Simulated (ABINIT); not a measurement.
# WN2 (P-6m2): a self-consistent loop beyond G0W0, cycle by cycle, part 3 of 3

Wanted: G0W0 and self-consistent gaps of WN2 (P-6m2), with the cost of the cycles.

ABINIT 10.8.3; LDA and many-body steps on it, plane waves. Known limits of the many-body steps: not at the basis limit; no spin-orbit coupling; coarse k mesh.

So far. Step 11 (QSGW, cycle 3): Against the cycle before, the gap moves by −0.054 eV.

## 14. QSGW, cycle 4

This step: QSGW on LDA, plane waves, norm-conserving pseudopotentials.

run.abi reads:

```
acell 3*1.0 Angstrom
rprim 
  2.916411721865 -0.000000000017 0.000000000000
  -1.458205860918 2.525686639039 0.000000000000
  0.000000000000 0.000000000000 3.901108730000
ntypat 2
znucl 74 7
natom 3
typat 1 2 2
xred 
  0.666666666667 0.333333333333 0.500000000000
  0.000000000000 -0.000000000000 0.818249040000
  0.000000000000 -0.000000000000 0.181750960000
pp_dirpath "pseudos"
pseudos "W.upf, N.upf"
ecut 36
ngkpt 3 3 4
nshiftk 1
shiftk 0 0 0
kptopt 1
chksymbreak 0
istwfk *1
occopt 1
irdwfk 1
optdriver 4
nband 23
gwcalctyp 28
ecutsigx 36
symsigma 0
nkptgw 9
kptgw 
  0.0000000000 0.0000000000 0.0000000000
  0.3333333333 0.0000000000 0.0000000000
  0.3333333333 0.3333333333 0.0000000000
  0.0000000000 0.0000000000 0.2500000000
  0.3333333333 0.0000000000 0.2500000000
  0.3333333333 0.3333333333 0.2500000000
  0.0000000000 0.0000000000 0.5000000000
  0.3333333333 0.0000000000 0.5000000000
  0.3333333333 0.3333333333 0.5000000000
bdgw 
  6 18
  6 18
  6 18
  6 18
  6 18
  6 18
  6 18
  6 18
  6 18
ecuteps 3.2
irdscr 1
ppmodel 1
irdqps 1
rhoqpmix 0.3
indata_prefix "in"
outdata_prefix "out"
tmpdata_prefix "tmp"
```

On the command line:

```
$ OMP_NUM_THREADS=1 mpirun -n 4 abinit run.abi > log
```

Numbers of over 12 decimals in the logs are rounded to 6 here.

Log:

```text
.Version 10.8.3 of ABINIT. v10.8.2 released Aug 2026.

 Symmetries : space group P-6 m 2 (#187); Bravais hP (primitive hexag.)
[... echo of the input left out ...]
== DATASET  1 ==================================================================
-   mpi_nproc: 4, omp_nthreads: 1 (-1 if OMP is not activated)

--- !DatasetInfo
iteration_state: {dtset: 1, }
dimensions: {natom: 3, nkpt: 9, mband: 23, nsppol: 1, nspinor: 1, nspden: 1, mpw: 2041, }
cutoff_energies: {ecut:  36.0, pawecutdg:  -1.0, }
[...]
.  kptgw no:  3; Maximum DeltaE = (  -0.005  -0.003) for band index:  1
[...]
.  kptgw no:  8; Maximum DeltaE = (  -0.016   0.000) for band index:  1
.  kptgw no:  9; Maximum DeltaE = (   0.029  -0.000) for band index:  4

== END DATASET(S) ==============================================================
================================================================================

 -outvars: echo values of variables after computation  --------
           etotal      0.0000000000E+00
            nband          23
             nkpt           9
          spgroup         187
 [... the other variables as echoed above ...]

 Calculation completed.
```

It took 11 s on 4 MPI ranks of Arm Neoverse V1, shared host; peak memory 0.54 GiB.

This step gave:

```
quasiparticle gap on the mesh                         : 1.827 eV
gap of the density functional on the mesh             : 1.260 eV
k of the valence top                                  : 0.3333, 0.3333, 0.5
k of the conduction bottom                            : 0.3333, 0.3333, 0
least direct quasiparticle gap on the computed points : 2.204 eV
```

Against the cycle before, the gap moves by −0.025 eV.

## 15. Screening, 3×3×4 mesh, 23 bands, screening to 87.1 eV

This step: RPA screening on LDA, plane waves, norm-conserving pseudopotentials.

run.abi reads:

```
acell 3*1.0 Angstrom
rprim 
  2.916411721865 -0.000000000017 0.000000000000
  -1.458205860918 2.525686639039 0.000000000000
  0.000000000000 0.000000000000 3.901108730000
ntypat 2
znucl 74 7
natom 3
typat 1 2 2
xred 
  0.666666666667 0.333333333333 0.500000000000
  0.000000000000 -0.000000000000 0.818249040000
  0.000000000000 -0.000000000000 0.181750960000
pp_dirpath "pseudos"
pseudos "W.upf, N.upf"
ecut 36
ngkpt 3 3 4
nshiftk 1
shiftk 0 0 0
kptopt 1
chksymbreak 0
istwfk *1
occopt 1
irdwfk 1
optdriver 3
nband 23
ecuteps 3.2
inclvkb 2
awtr 1
symchi 1
gwcalctyp 28
mbpt_sciss 0.880 eV
nqptdm 1
qptdm 
  0 0 0
indata_prefix "in"
outdata_prefix "out"
tmpdata_prefix "tmp"
```

Log:

```text
.Version 10.8.3 of ABINIT. v10.8.2 released Aug 2026.

 Symmetries : space group P-6 m 2 (#187); Bravais hP (primitive hexag.)
[... echo of the input left out ...]
== DATASET  1 ==================================================================
-   mpi_nproc: 4, omp_nthreads: 1 (-1 if OMP is not activated)

--- !DatasetInfo
iteration_state: {dtset: 1, }
dimensions: {natom: 3, nkpt: 9, mband: 23, nsppol: 1, nspinor: 1, nspden: 1, mpw: 2041, }
cutoff_energies: {ecut:  36.0, pawecutdg:  -1.0, }
[...]
[... chi0 elements left out ...]
 For q-point:  0.000010 0.000020 0.000030
  dielectric constant =  14.1874
  dielectric constant without local fields =  15.0098

  Average fulfillment of the sum rule on Im[epsilon] for q-point    1 :     27.68  [%]
[... wings left out ...]
== END DATASET(S) ==============================================================
================================================================================

 -outvars: echo values of variables after computation  --------
           etotal      0.0000000000E+00
            nband          23
             nkpt           9
          spgroup         187
 [... the other variables as echoed above ...]

 Calculation completed.
```

The job ended after 2.7 s (4 MPI ranks; peak memory 0.1 GiB; 11 s of CPU time).

Numbers from this step:

```
ε∞ with local fields, on this mesh, along the program's q direction : 14.19
the same without local fields                                       : 15.01
plasma frequency                                                    : 33.94 eV
plane waves in the screening matrix                                 : 53
```

This screening uses the functional's bands under a rigid shift, the mean opening of the cycle before.

## 16. Screening, 3×3×4 mesh, 23 bands, screening to 87.1 eV

This step: RPA screening on LDA from quasiparticle energies and orbitals, plane waves, norm-conserving pseudopotentials.

run.abi, as its differences from that of step 15:

```diff
@@ -30,7 +30,14 @@
 symchi 1
+irdqps 1
 gwcalctyp 28
-mbpt_sciss 0.880 eV
-nqptdm 1
+nqptdm 8
 qptdm 
-  0 0 0
+  0.3333333333 0.0000000000 0.0000000000
+  0.3333333333 0.3333333333 0.0000000000
+  0.0000000000 0.0000000000 0.2500000000
+  0.3333333333 0.0000000000 0.2500000000
+  0.3333333333 0.3333333333 0.2500000000
+  0.0000000000 0.0000000000 0.5000000000
+  0.3333333333 0.0000000000 0.5000000000
+  0.3333333333 0.3333333333 0.5000000000
 indata_prefix "in"
```

mrgscr.stdin reads:

```
2
merged
q0_SCR
out_SCR
1
```

On the command line:

```
$ OMP_NUM_THREADS=1 mpirun -n 4 abinit run.abi > log; mrgscr < mrgscr.stdin
```

Log:

```text
.Version 10.8.3 of ABINIT. v10.8.2 released Aug 2026.

 Symmetries : space group P-6 m 2 (#187); Bravais hP (primitive hexag.)
[... echo of the input left out ...]
== DATASET  1 ==================================================================
-   mpi_nproc: 4, omp_nthreads: 1 (-1 if OMP is not activated)

--- !DatasetInfo
iteration_state: {dtset: 1, }
dimensions: {natom: 3, nkpt: 9, mband: 23, nsppol: 1, nspinor: 1, nspden: 1, mpw: 2041, }
cutoff_energies: {ecut:  36.0, pawecutdg:  -1.0, }
[...]
q-point number  1        q = ( 0.333333, 0.000000, 0.000000) [r.l.u.]
--------------------------------------------------------------------------------
[... chi0 elements left out ...]
  Average fulfillment of the sum rule on Im[epsilon] for q-point    2 :     47.10  [%]

--------------------------------------------------------------------------------
  q-point number  2        q = ( 0.333333, 0.333333, 0.000000) [r.l.u.]
--------------------------------------------------------------------------------
[... chi0 elements left out ...]
  Average fulfillment of the sum rule on Im[epsilon] for q-point    3 :     36.15  [%]

 [... 6 further q-points ...]
```

Elapsed: 3 s, on 4 MPI ranks; peak memory 0.09 GiB.

This step gave:

```
plasma frequency                    : 33.94 eV
plane waves in the screening matrix : 53
```

This screening reads the quasiparticle levels of the cycle before.

## 17. QSGW, cycle 5

This step: QSGW on LDA, plane waves, norm-conserving pseudopotentials.

run.abi, as its differences from that of step 16:

```diff
@@ -24,12 +24,10 @@
 irdwfk 1
-optdriver 3
+optdriver 4
 nband 23
-ecuteps 3.2
-inclvkb 2
-awtr 1
-symchi 1
-irdqps 1
 gwcalctyp 28
-nqptdm 8
-qptdm 
+ecutsigx 36
+symsigma 0
+nkptgw 9
+kptgw 
+  0.0000000000 0.0000000000 0.0000000000
   0.3333333333 0.0000000000 0.0000000000
@@ -42,2 +40,17 @@
   0.3333333333 0.3333333333 0.5000000000
+bdgw 
+  6 18
+  6 18
+  6 18
+  6 18
+  6 18
+  6 18
+  6 18
+  6 18
+  6 18
+ecuteps 3.2
+irdscr 1
+ppmodel 1
+irdqps 1
+rhoqpmix 0.3
 indata_prefix "in"
```

On the command line:

```
$ OMP_NUM_THREADS=1 mpirun -n 4 abinit run.abi > log
```

Log:

```text
.Version 10.8.3 of ABINIT. v10.8.2 released Aug 2026.

 Symmetries : space group P-6 m 2 (#187); Bravais hP (primitive hexag.)
[... echo of the input left out ...]
== DATASET  1 ==================================================================
-   mpi_nproc: 4, omp_nthreads: 1 (-1 if OMP is not activated)

--- !DatasetInfo
iteration_state: {dtset: 1, }
dimensions: {natom: 3, nkpt: 9, mband: 23, nsppol: 1, nspinor: 1, nspden: 1, mpw: 2041, }
cutoff_energies: {ecut:  36.0, pawecutdg:  -1.0, }
[...]
.  kptgw no:  3; Maximum DeltaE = (   0.016   0.000) for band index: 11
[...]
.  kptgw no:  8; Maximum DeltaE = (   0.005   0.000) for band index:  1
.  kptgw no:  9; Maximum DeltaE = (   0.003  -0.000) for band index:  1

== END DATASET(S) ==============================================================
================================================================================

 -outvars: echo values of variables after computation  --------
           etotal      0.0000000000E+00
            nband          23
             nkpt           9
          spgroup         187
 [... the other variables as echoed above ...]

 Calculation completed.
```

The job ended after 12 s (4 MPI ranks; peak memory 0.54 GiB; 46 s of CPU time).

This step gave:

| Quantity | Value |
| --- | --- |
| quasiparticle gap on the mesh | 1.831 eV |
| gap of the density functional on the mesh | 1.260 eV |
| k of the valence top | 0.3333, 0.3333, 0.5 |
| k of the conduction bottom | 0.3333, 0.3333, 0 |
| least direct quasiparticle gap on the computed points | 2.197 eV |

Against the cycle before, the gap moves by +0.004 eV.

## 18. Side by side

Times are wall times on 4 MPI ranks of Arm Neoverse V1, shared host, good to a factor of about two. A run's time includes the screening step that it read.

| run | mesh | bands | screening cutoff (eV) | DFT gap (eV) | gap on the mesh (eV) | direct (eV) | ε∞ used | time |
| --- | --- | --- | --- | --- | --- | --- | --- | --- |
| G0W0 | 3×3×4 | 23 | 87.1 | 1.260 | 1.802 | 2.044 | 17.17 | 6.1 s |
| QSGW, cycle 1 | 3×3×4 | 23 | 87.1 | 1.260 | 1.900 | 2.129 | 17.17 | 15 s |
| QSGW, cycle 2 | 3×3×4 | 23 | 87.1 | 1.260 | 1.906 | 2.221 | 14.21 | 17 s |
| QSGW, cycle 3 | 3×3×4 | 23 | 87.1 | 1.260 | 1.852 | 2.218 | 14.13 | 17 s |
| QSGW, cycle 4 | 3×3×4 | 23 | 87.1 | 1.260 | 1.827 | 2.204 | 14.16 | 17 s |
| QSGW, cycle 5 | 3×3×4 | 23 | 87.1 | 1.260 | 1.831 | 2.197 | 14.19 | 17 s |

## 19. Outcome

* G0W0: 1.802 eV
* QSGW, cycle 1: 1.900 eV
* QSGW, cycle 2: 1.906 eV
* QSGW, cycle 3: 1.852 eV
* QSGW, cycle 4: 1.827 eV
* QSGW, cycle 5: 1.831 eV
* known limits: not at the basis limit; no spin-orbit coupling; coarse k mesh

**Reading.** Only the bands that the input lists are updated; the others, empty or deep, keep the functional's energies or take a rigid shift. QSGW ends at 1.83 eV, +0.03 eV from G0W0, after 5 cycles that took 80 s beside the first screening; the last moved the gap by 0.004 eV. Bands and cutoff are finite, so the gap is not at the basis limit. The miss can reach some tenths of an eV and take either sign; the mesh is an error of its own. A denser mesh or path gives a starting gap of 1.18 eV: the GW mesh misses a band edge, so its gaps are not the fundamental one. The 3×3×4 mesh is coarse for this cell, which bears on the long-range parts of exchange and screening. In the updated screening the q = 0 part is built from Kohn-Sham bands under a rigid shift, the other q from the quasiparticle levels. The many-body steps are scalar-relativistic: spin-orbit coupling is not in them.

[Paths, hosts, dates, memory and timing lines, banners, echoed tables and standing remarks are left out of the program output.]

[Logs are printed without paths, hosts, clocks, repeated set-up lines and the standing remarks that a program may print on its own settings, such as how far it seeks lower states.]

[Runs of the session that timed out or met a known fault of the program may be left out.]

[Hosts, paths, dates, database ids (printed as entryN), source tags and the programs' standing remarks are cut or masked in the printed files.]

[G0W0 gaps are taken among the corrected bands and points alone; a level outside them can change the order at an edge.]

[Where the unnamed code stands beside ABINIT at settings called matched, ABINIT's density can come from a denser mesh and the files from another edition; pairs whose starting gaps differed by over 0.03 eV were left out, so agreement reads better than it is.]
